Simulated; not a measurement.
**SrNbO3 (Pm-3m): a soft mode frozen in**

Wanted: the energy along a soft mode of SrNbO3 (Pm-3m) and the structure at the end.

Method: DFT PBEsol, scalar-relativistic, plane waves, PAW; PAW set soft_1.

## (1) The starting structure

Symmetry: Pm-3m, No. 221, cubic system. Conventional cell: a = 4.018 Å, b = 4.018 Å, c = 4.018 Å, α = 90.00°, β = 90.00°, γ = 90.00°. Nearest to Sr lie 12 O at 2.84 Å. Nb has 6 O at 2.01 Å nearest. Nearest to O lie 2 Nb at 2.01 Å and 4 Sr at 2.84 Å. Farther neighbours and most contacts between anions are not listed.

## (2) Response at finite wavevector

The cell comes from relaxations at this level that are not shown. Stability and thermal properties need the whole zone. Linear response on a 4×4×4 q mesh gives force constants as far as a supercell of that size would.

The input, input.yaml:

```yaml
crystal:
  lattice:
    - [4.0179897552, 0.0, 0.0]
    - [0.0, 4.0179897552, 0.0]
    - [0.0, 0.0, 4.0179897552]
  atoms:
    - { symbol: Sr, position: [0.5, 0.5, 0.5] }
    - { symbol: Nb, position: [0.0, 0.0, 0.0] }
    - { symbol: O, position: [0.0, 0.5, 0.0] }
    - { symbol: O, position: [0.0, 0.0, 0.5] }
    - { symbol: O, position: [0.5, 0.0, 0.0] }
kpoints:
  mp_grid: { grid: [12, 12, 12] }
hamiltonian:
  xc: pbesol
  pseudopotentials: { kind: paw, paw: { folder: soft_1 }, xc_functional: pbe }
scf:
  occupations: { method: methfessel_paxton, width: 0.2 }
output:
  eigenvalues: true
phonons:
  method: dfpt
  qmesh: [4, 4, 4]
  temperatures: { t_max: 1000, t_step: 50 }
  qpath:
    path:
      - [[0.0, 0.0, 0.0], [0.0, 0.5, 0.0], [0.5, 0.5, 0.0], [0.0, 0.0, 0.0], [0.5, 0.5, 0.5], [0.0, 0.5, 0.0]]
      - [[0.5, 0.5, 0.5], [0.5, 0.5, 0.0]]
    npoints: 10
```

Started as:

```sh
$ dft run input.yaml --threads 4 --pin off --max-ram 10240MiB --backend cpu --events-out ev --progress --plain --runs-dir out
```

Numbers of over 12 decimals in the logs are rounded to 6 here.

Output:

```text
Engine: dft, x86_64-unknown-linux-gnu
Pseudopotentials: kind: paw
Pseudopotential: Sr, paw, valence charge 10, recommended cutoff 420 eV (normal), soft_1/Sr.paw
Pseudopotential: Nb, paw, valence charge 13, recommended cutoff 420 eV (normal), soft_1/Nb.paw
Pseudopotential: O, paw, valence charge 6, recommended cutoff 420 eV (normal), soft_1/O.paw
Functional definition: PBEsol
  exchange = pbesol_x
  correlation = pbesol_c
Crystal: 5 atoms, lattice volume = 64.867 Å³
Basis set: ecut = 420 eV, 1309 PW (Γ), exchange–correlation on 54×54×54 points (8 copies of the dense FFT grid, shifted against one another)
Bands: 26, of which v1, the nominal top of the filled ones, is band 21 counted from 1 (20 counted from 0)
Symmetry: 48 space group operations
k-points: 84 of 1728
Non-local potential: Sr, projectors of the file, l = 0: 3, l = 1: 2, l = 2: 2
Non-local potential: Nb, projectors of the file, l = 0: 3, l = 1: 2, l = 2: 2, l = 3: 1
Non-local potential: O, projectors of the file, l = 0: 2, l = 1: 2, l = 2: 1
PAW form: soft (Blöchl's): semilocal exchange-correlation on the pseudo side does not see the compensation charge
PAW frozen core: Sr, regenerated for the run's functional, and the local potential with it (the file was generated under x = pbe(κ = 0.804, μ = 0.219515), c = pbe(β = 0.066725))
PAW frozen core: Nb, regenerated for the run's functional, and the local potential with it (the file was generated under x = pbe(κ = 0.804, μ = 0.219515), c = pbe(β = 0.066725))
PAW frozen core: O, regenerated for the run's functional, and the local potential with it (the file was generated under x = pbe(κ = 0.804, μ = 0.219515), c = pbe(β = 0.066725))
PAW one-centre angular grid: Sr, 110 points (default); XC on 64 Gauss nodes
PAW one-centre angular grid: Nb, 590 points (default); XC on 64 Gauss nodes
PAW one-centre angular grid: O, 110 points (default); XC on 64 Gauss nodes
Initial density: superposition of atomic densities (chi_scale 0.1, normalization cell, long waves kept (reshape's long-wave potential 0.00 eV rms))
Initial wavefunctions: pseudopotential atomic-orbital guess
Functional: x = pbesol(κ = 0.804, μ = 0.123457), c = pbesol(β = 0.046)
SCF iter   1: F=—  HF=-9677.812092 eV  |F-HF|=—  |Δ(HF+E_count)|=         —  Δρ=5.71e-2  dr2=2.37e0  ethr=3.10e-3  ⟨swp⟩=7.2  Hψ=26855  notcnv=0
automatic band count: the SCF goes on with 31 bands, as 26 were too few: the levels above may hold too much charge
preconditioner: auto → Kerker (q_TF=auto, 2.527 Å⁻¹)  [metal: Δε(μ)=0.063 eV  Ē_g=14.857 eV  σ=0.200 eV  W_gap=0.26  n_scr=18 (ndim 8)  ℏωp=25.7 eV  f_vac=0.000  D(μ)=1.43/eV (n_scr^D=6)]
SCF iter   2: F=—  HF=-9677.450751 eV  |F-HF|=—  |Δ(HF+E_count)|=   3.61e-1  S|Δr|=    0.00e0  Δρ=3.25e-2  dr2=8.62e-1  ethr=3.10e-3  ⟨swp⟩=2.1  Hψ=3968  notcnv=0  defer=151
SCF iter   3: F=—  HF=-9677.223089 eV  |F-HF|=—  |Δ(HF+E_count)|=   2.28e-1  S|Δr|=    0.00e0  Δρ=6.21e-3  dr2=3.49e-2  ethr=2.10e-3  ⟨swp⟩=2.4  Hψ=4675  notcnv=0  defer=153
SCF iter   4: F=—  HF=-9677.217608 eV  |F-HF|=—  |Δ(HF+E_count)|=   5.48e-3  S|Δr|=    0.00e0  Δρ=1.99e-3  dr2=2.75e-3  ethr=8.51e-5  ⟨swp⟩=2.4  Hψ=4294  notcnv=0  defer=149
SCF iter   5: F=—  HF=-9677.217710 eV  |F-HF|=—  |Δ(HF+E_count)|=   1.02e-4  S|Δr|=    0.00e0  Δρ=1.70e-3  dr2=1.35e-3  ethr=6.72e-6  ⟨swp⟩=2.6  Hψ=3879  notcnv=0  defer=149
SCF iter   6: F=—  HF=-9677.217428 eV  |F-HF|=—  |Δ(HF+E_count)|=   2.82e-4  S|Δr|=    0.00e0  Δρ=2.61e-4  dr2=3.32e-5  ethr=3.29e-6  ⟨swp⟩=2.0  Hψ=3302  notcnv=0  defer=149
SCF iter   7: F=—  HF=-9677.217446 eV  |F-HF|=—  |Δ(HF+E_count)|=   1.73e-5  S|Δr|=    0.00e0  Δρ=6.94e-5  dr2=3.61e-6  ethr=8.10e-8  ⟨swp⟩=2.4  Hψ=3690  notcnv=0  defer=149
SCF iter   8: F=—  HF=-9677.217447 eV  |F-HF|=—  |Δ(HF+E_count)|=   1.82e-6  S|Δr|=    0.00e0  Δρ=1.32e-5  dr2=1.33e-7  ethr=8.81e-9  ⟨swp⟩=2.3  Hψ=3681  notcnv=0  defer=151
SCF iter   9: F=—  HF=-9677.217447 eV  |F-HF|=—  |Δ(HF+E_count)|=   9.93e-8  S|Δr|=    0.00e0  Δρ=3.41e-6  dr2=1.22e-8  ethr=3.24e-10  ⟨swp⟩=2.3  Hψ=3701  notcnv=0  defer=151
SCF iter  10: F=—  HF=-9677.217447 eV  |F-HF|=—  |Δ(HF+E_count)|=   4.36e-9  S|Δr|=    0.00e0  Δρ=9.62e-7  dr2=6.29e-10  ethr=2.98e-11  ⟨swp⟩=2.5  Hψ=3709  notcnv=0  defer=151
SCF iter  11: F=-9677.217447 eV  HF=-9677.217447 eV  |F-HF|=7.28e-12  |Δ(HF+E_count)|=  2.35e-10  S|Δr|=    0.00e0  Δρ=1.47e-7  dr2=9.70e-12  ethr=1.00e-12  ⟨swp⟩=12.6  Hψ=16268  notcnv=0
SCF 1 converged in 11 iterations: F = -9677.217447 eV  dr2 = 9.70e-12
  greatest PAW one-centre occupation: 0.998 electrons in one spin orbital (limit 2), on the Nb atom at site 1 (counted from 0), in its partial waves of l = 0
phonons: the bands overlap, so this run is a metal and interpolates without the dipole-dipole term. If the crystal is really an insulator or semiconductor, its LO-TO splitting is missing
NSCF: frozen V_eff on 84 k-points
NSCF: frozen V_eff on 343 k-points
DFPT response loops at q = (0, 0, 0) (fractional): preconditioner auto → Kerker (q_TF=auto, 2.527 Å⁻¹) (partly filled bands, converged f_vac=0.001); β = 1.00, the filter's whole step (`scf.mixing.beta` (0.50) is not read by the response loops under this deck's `scf.mixing.preconditioner`; to damp them name `kerker` or `kerker_dos`, under which they read `scf.mixing.beta`, and type it under 1.00, their step now; both keys bind the ground state too); Broyden in place of MSR1
NSCF: frozen V_eff on 1176 k-points
DFPT response loops at q = (0, 0, 0.25) (fractional): mixed as the last ones told, above
NSCF: frozen V_eff on 686 k-points
DFPT response loops at q = (0, 0, -0.5) (fractional): mixed as the last ones told, above
NSCF: frozen V_eff on 2016 k-points
DFPT response loops at q = (0, 0.25, 0.25) (fractional): mixed as the last ones told, above
NSCF: frozen V_eff on 1176 k-points
DFPT response loops at q = (0, 0.25, -0.5) (fractional): mixed as the last ones told, above
NSCF: frozen V_eff on 686 k-points
DFPT response loops at q = (0, -0.5, -0.5) (fractional): mixed as the last ones told, above
NSCF: frozen V_eff on 3456 k-points
DFPT response loops at q = (0.25, 0.25, 0.25) (fractional): mixed as the last ones told, above
NSCF: frozen V_eff on 2016 k-points
DFPT response loops at q = (0.25, 0.25, -0.5) (fractional): mixed as the last ones told, above
NSCF: frozen V_eff on 1176 k-points
DFPT response loops at q = (0.25, -0.5, -0.5) (fractional): mixed as the last ones told, above
NSCF: frozen V_eff on 686 k-points
DFPT response loops at q = (-0.5, -0.5, -0.5) (fractional): mixed as the last ones told, above
SCF converged after 11 iterations
Stability not checked: this state was not tested for a lower state beside it, because cold or Methfessel-Paxton smearing, or corrected tetrahedra, fill the levels in a way that the test cannot read (fill_not_monotonic; see scf.lower_state_search)
Free energy (F): -9677.217447 eV
Harris-Foulkes:  -9677.217447 eV  (|F-HF|=7.28e-12)
Internal energy: -9677.220363 eV  (E = F + TS)
E sigma→0 (E₀):  -9677.218176 eV
Entropy (-TS):   0.002915 eV (0.583 meV/atom)
Fermi energy:    13.704802 eV
Step filling:    the computed levels leave a gap of 0.0290 eV = 0.1 smearing widths at the electron count; against every level under it full and every level over it empty, smearing changes F+E_penalty+E_count by +0.993 meV and its σ→0 estimate by +0.264 meV
--- Per-component energies (eV) ---
  E_band       = -160.102300
  E_kinetic    = 1114.458775
  E_local      = -2393.558143  (includes V_loc(G=0)·N_el)
  E_nonlocal   = 484.896673
  E_hartree    = 777.597853
  E_xc         = -553.106488
  E_vxc        = -631.133739  (∫ρ·V_xc dr)
  E_paw        = -6135.912442  (= ΣΔE_a)
  E_vpaw       = -289.963817  (= ΣTr[D̂ρ^β])
  E_aug_tail   = 0.002275  (compensation charges beyond the density's cutoff)
  E_ewald      = -2972.027787
  E_core_change = 0.428921  (= ΣΔE_core)
  E_smearing   = 0.002915  (= −TS)
  E_closure    = -0.000000  (closes the sum)
  Σ components = -9677.217447   (vs F -9677.217447, Δ=0.00e0)
--- Band table (eV; the first three rows and the last of 84) ---
  k-point 0: bands = [... 17 lower, 9.5727, 9.5727, 9.5727, 12.3868, 12.3868, 12.3868, 15.2652, 15.2652, ... 6 higher]
  k-point 1: bands = [... 17 lower, 9.3154, 9.5383, 9.5383, 12.4051, 12.5895, 12.5895, 15.3649, 15.3810, ... 6 higher]
  k-point 2: bands = [... 17 lower, 8.7495, 9.4766, 9.4766, 12.4563, 13.1034, 13.1034, 15.6423, 15.6955, ... 6 higher]
  k-point 83: bands = [... 17 lower, 9.9677, 9.9677, 9.9677, 16.3855, 16.3855, 16.3855, 16.5752, 16.5752, ... 6 higher]
--- Phonons (Γ-DFPT): 4 representative perturbations + reference (Σ response iterations 12) ---
  ASR residual: 3.270e-4 → 0.000e0 eV/Å²; symmetrization residual: 3.423e-6 eV/Å²
  ASR residual per site (eV/Å²): 2.67e-4 3.27e-4 2.35e-4 2.35e-4 2.35e-4
  Γ frequencies (cm⁻¹): 0.00 0.00 0.00 88.68 88.68 88.68 290.53 290.53 290.53 360.02 360.02 360.02 618.14 618.14 618.14
--- Phonons (arbitrary-q DFPT): 10 irreducible q on the 4×4×4 mesh ---
  q = [0.0000, 0.0000, 0.0000] (star 1, of the zone-centre solve; hermiticity 2.95e-7, symmetrization 6.43e-14): -0.00 0.00 0.00 88.68 88.68 88.68 290.53 290.53 290.53 360.02 360.02 360.02 618.14 618.14 618.14
  q = [0.0000, 0.0000, 0.2500] (star 6, 9 solved perturbations in 4536 linear systems a pass and spin channel, the states on 588 of 1728 k-point pairs; hermiticity 4.17e-7, symmetrization 6.95e-14): 57.51 57.51 96.28 96.28 105.53 178.79 278.56 278.56 302.54 343.53 343.53 414.64 610.83 610.83 650.58
  q = [0.0000, 0.0000, -0.5000] (star 3, 9 solved perturbations in 2646 linear systems a pass and spin channel, the states on 343 of 1728 k-point pairs; hermiticity 1.95e-7, symmetrization 1.51e-10): 70.51 70.51 110.56 110.56 130.57 226.10 273.13 273.13 311.58 337.32 337.32 458.33 603.19 603.19 635.13
  q = [0.0000, 0.2500, 0.2500] (star 12, 9 solved perturbations in 7686 linear systems a pass and spin channel, the states on 1008 of 1728 k-point pairs; hermiticity 2.50e-7, symmetrization 1.72e-14): 66.66 79.09 102.29 116.96 147.82 197.56 235.06 277.80 317.34 333.47 375.08 411.92 603.39 643.37 656.25
  q = [0.0000, 0.2500, -0.5000] (star 12, 15 solved perturbations on 588 of 1728 k-point pairs; hermiticity 2.45e-7, symmetrization 1.53e-10): 69.41 81.43 106.55 133.18 137.39 200.59 248.18 279.43 304.79 358.71 370.75 442.97 595.54 639.36 678.97
  q = [0.0000, -0.5000, -0.5000] (star 3, 9 solved perturbations in 2646 linear systems a pass and spin channel, the states on 343 of 1728 k-point pairs; hermiticity 3.25e-7, symmetrization 1.58e-10): -95.32 69.59 92.08 92.08 159.85 244.17 244.17 286.28 286.28 403.70 403.70 407.05 587.85 640.41 709.85
  q = [0.2500, 0.2500, 0.2500] (star 8, 4 solved perturbations in 4536 linear systems a pass and spin channel, the states on 1728 of 1728 k-point pairs; hermiticity 1.37e-7, symmetrization 1.48e-13): 81.82 81.82 91.96 147.51 147.51 186.94 227.86 290.93 290.93 366.45 366.45 406.79 642.48 642.48 661.57
  q = [0.2500, 0.2500, -0.5000] (star 12, 9 solved perturbations in 7686 linear systems a pass and spin channel, the states on 1008 of 1728 k-point pairs; hermiticity 1.78e-7, symmetrization 1.53e-10): 81.09 84.73 97.80 134.21 135.75 158.93 238.02 291.10 306.10 372.64 375.91 430.41 645.00 652.79 702.85
  q = [0.2500, -0.5000, -0.5000] (star 6, 9 solved perturbations in 4536 linear systems a pass and spin channel, the states on 588 of 1728 k-point pairs; hermiticity 2.48e-7, symmetrization 1.56e-10): -94.50 84.93 94.78 94.78 138.01 138.01 248.81 311.95 311.95 400.86 400.86 402.01 659.27 673.40 739.05
  q = [-0.5000, -0.5000, -0.5000] (star 1, 4 solved perturbations in 931 linear systems a pass and spin channel, the states on 343 of 1728 k-point pairs; hermiticity 9.55e-9, symmetrization 1.72e-10): -92.04 -92.04 -92.04 97.48 97.48 97.48 319.82 319.82 319.82 396.89 396.89 396.89 691.65 691.65 771.79
  sum rule: each row above includes the acoustic sum rule's correction from the zone centre's row sums; it moved no ω² by more than (2.00 cm⁻¹)²
  mesh force constants: q→R imaginary residual 1.03e-18; ASR residual 3.270e-4 → 0.000e0 eV/Å²; symmetrization residual 2.487e-14 eV/Å²
  interpolated dispersion: 62 rows × 15 modes
  density of states and harmonic sums: on the 16×16×16 q-mesh, interpolated from the force constants of a 4×4×4 supercell (no non-analytic term)
  largest difference from the sums on the solved wave vectors: F 1.22e-2 eV, S 1.31e-5 and C_V 5.16e-6 eV/K
  zero-point energy: 0.285386 eV/cell   skipped modes (ω ≤ 0): 54, of them read as no rigid motion or as one in doubt: 51 (2.227e-1 modes/cell left out, lowest -95.32 cm⁻¹)   left out of the sums: 1.49e-2 of the cell's modes: C_V's classical limit lies that fraction below 3 k_B per atom; for a crystal, a wire or a layer, F and S can be off by more, and a phonons.interpolated_qmesh denser along its periods is the remedy for the sampling
```

It took 15 min on 4 threads of Intel Xeon 6975P-C (Granite Rapids), shared host; peak memory 5.9 GiB.

This step gave:

```
volume per atom                                         : 12.97 Å³
gap on the k-mesh                                       : 0 eV
sum-rule residual before enforcement                    : 3.27e-4 eV/Å²
lowest frequency on the path                            : -95.32 cm⁻¹
point group                                             : m-3m
highest frequency on the path or at a solved wavevector : 771.8 cm⁻¹
highest optical mode at the zone centre (no LO-TO term) : 618.1 cm⁻¹
lowest optical zone-centre mode                         : 88.68 cm⁻¹
lowest mode on the q mesh (acoustic modes at Γ apart)   : -95.32 cm⁻¹
```

Frequencies (cm⁻¹) solved at each irreducible wavevector; negative means imaginary. Frequencies by wavevector, by row:

| q in reciprocal lattice units | star | mode 1 | mode 2 | mode 3 | mode 4 | mode 13 | mode 14 | mode 15 |
| --- | --- | --- | --- | --- | --- | --- | --- | --- |
| 0 0 0 | 1 | 0 | 0 | 0 | 88.7 | 618.1 | 618.1 | 618.1 |
| 0 0 0.25 | 6 | 57.5 | 57.5 | 96.3 | 96.3 | 610.8 | 610.8 | 650.6 |
| 0 0 -0.5 | 3 | 70.5 | 70.5 | 110.6 | 110.6 | 603.2 | 603.2 | 635.1 |
| 0 0.25 0.25 | 12 | 66.7 | 79.1 | 102.3 | 117 | 603.4 | 643.4 | 656.2 |
| 0 0.25 -0.5 | 12 | 69.4 | 81.4 | 106.5 | 133.2 | 595.5 | 639.4 | 679 |
| 0 -0.5 -0.5 | 3 | -95.3 | 69.6 | 92.1 | 92.1 | 587.9 | 640.4 | 709.9 |
| 0.25 0.25 0.25 | 8 | 81.8 | 81.8 | 92 | 147.5 | 642.5 | 642.5 | 661.6 |
| 0.25 0.25 -0.5 | 12 | 81.1 | 84.7 | 97.8 | 134.2 | 645 | 652.8 | 702.9 |
| 0.25 -0.5 -0.5 | 6 | -94.5 | 84.9 | 94.8 | 94.8 | 659.3 | 673.4 | 739 |
| -0.5 -0.5 -0.5 | 1 | -92 | -92 | -92 | 97.5 | 691.6 | 691.6 | 771.8 |

Interpolated from a 4×4×4 q mesh. The phonon branches at the labelled points (cm⁻¹):

```
    point  branch 1  branch 2  branch 3  branch 4  branch 12  branch 13  branch 14  branch 15
        Γ         0         0         0        89        360        618        618        618
  halfway        58        58        96        96        415        611        611        651
        X        70        70       111       111        458        603        603        635
  halfway        69        81       106       133        443        596        639        679
        M       -95        70        92        92        407        588        640        710
  halfway        67        79       102       117        412        603        643        656
        Γ         0         0         0        89        360        618        618        618
  halfway        82        82        92       148        407        642        642        662
        R       -92       -92       -92        98        397        692        692        772
  halfway        81        85        98       134        430        645        653        703
        X        70        70       111       111        458        603        603        635
jump to R       -92       -92       -92        98        397        692        692        772
  halfway       -94        85        95        95        402        659        673        739
        M       -95        70        92        92        407        588        640        710
```

Symmetry leaves 10 wavevectors to solve. The lowest mode among them, the acoustic zeros apart, lies at q = (0, -0.5, -0.5) and is imaginary, 95.3i cm⁻¹, so the energy falls along it.

## (3) The mode frozen in, largest atomic shift 0 Å

The mode followed lies at q = (-0.5, -0.5, -0.5) with frequency 92.0i cm⁻¹ and is 3-fold degenerate, one of the unstable modes though not the softest. At small amplitude the distorted cell has space group no. 167 by a symmetry search on the positions. The undistorted cell that holds it gives the zero of energy on the same k mesh.

System of this step: SrNbO3. Symmetry: Pm-3m, No. 221, cubic system. The conventional cell has a = 4.018 Å, b = 4.018 Å, c = 4.018 Å, α = 90.00°, β = 90.00°, γ = 90.00°. Sr has 12 O at 2.84 Å nearest. Nb has 6 O at 2.01 Å nearest. Nearest to O lie 2 Nb at 2.01 Å and 4 Sr at 2.84 Å. Farther neighbours and most contacts between anions are not listed.

The input, input.yaml:

```yaml
crystal:
  lattice:
    - [4.0179897552, 4.0179897552, 0.0]
    - [4.0179897552, 0.0, 4.0179897552]
    - [4.0179897552, 0.0, -4.0179897552]
  atoms:
    - { symbol: Sr, position: [0.5, 0.25, 0.75] }
    - { symbol: Sr, position: [0.5, 0.75, 0.25] }
    - { symbol: Nb, position: [0.0, 0.0, 0.0] }
    - { symbol: Nb, position: [0.0, 0.5, 0.5] }
    - { symbol: O, position: [0.5, 0.75, 0.75] }
    - { symbol: O, position: [0.5, 0.25, 0.25] }
    - { symbol: O, position: [0.0, 0.25, 0.75] }
    - { symbol: O, position: [0.0, 0.75, 0.25] }
    - { symbol: O, position: [0.0, 0.75, 0.75] }
    - { symbol: O, position: [0.0, 0.25, 0.25] }
kpoints:
  mp_grid: { grid: [10, 10, 10] }
hamiltonian:
  xc: pbesol
  pseudopotentials: { kind: paw, paw: { folder: soft_1 }, xc_functional: pbe }
scf:
  occupations: { method: methfessel_paxton, width: 0.2 }
output:
  forces: true
  stress: true
  eigenvalues: true
```

Output:

```text
[...]
Crystal: 10 atoms, lattice volume = 129.735 Å³
Basis set: ecut = 420 eV, 2637 PW (Γ), exchange–correlation on 80×80×80 points (8 copies of the dense FFT grid, shifted against one another)
Bands: 51, of which v1, the nominal top of the filled ones, is band 41 counted from 1 (40 counted from 0)
Symmetry: 96 space group operations
[...]
k-points: 47 of 1000
[...]
k-point 0: bands = [... 37 lower, 9.9691, 9.9691, 9.9691, 12.3860, 12.3860, 12.3860, 15.2658, 15.2658, ... 6 higher]
  k-point 1: bands = [... 37 lower, 9.8993, 9.8993, 9.9384, 12.5156, 12.5484, 12.5484, 15.3857, 15.3857, ... 6 higher]
  k-point 2: bands = [... 37 lower, 9.7144, 9.7144, 9.8493, 12.8625, 12.9430, 12.9430, 15.7297, 15.7297, ... 6 higher]
  k-point 46: bands = [... 37 lower, 9.1017, 9.1190, 9.5679, 13.5754, 14.3130, 15.1074, 15.1200, 15.2327, ... 6 higher]
[key lines of the parts left out:]
SCF converged after 8 iterations
Free energy (F): -19354.427831 eV
Fermi energy:    13.646529 eV
P = ⅓ Tr σ = 0.0218 GPa (0.218 kbar)
```

The job ended after 2.6 s (4 threads; peak memory 0.65 GiB; 9.7 s of CPU time).

This step gave:

```
pressure                         : 0.02185 GPa
energy from the undistorted cell : 0 meV/atom
```

The run ends at a pressure of 0.02 GPa.

[end of part 1 of 3]

[Logs are printed without paths, hosts, clocks, repeated set-up lines and the standing remarks that a program may print on its own settings, such as how far it seeks lower states.]

[Hosts, paths, dates, database ids (printed as entryN), source tags and the programs' standing remarks are cut or masked in the printed files.]
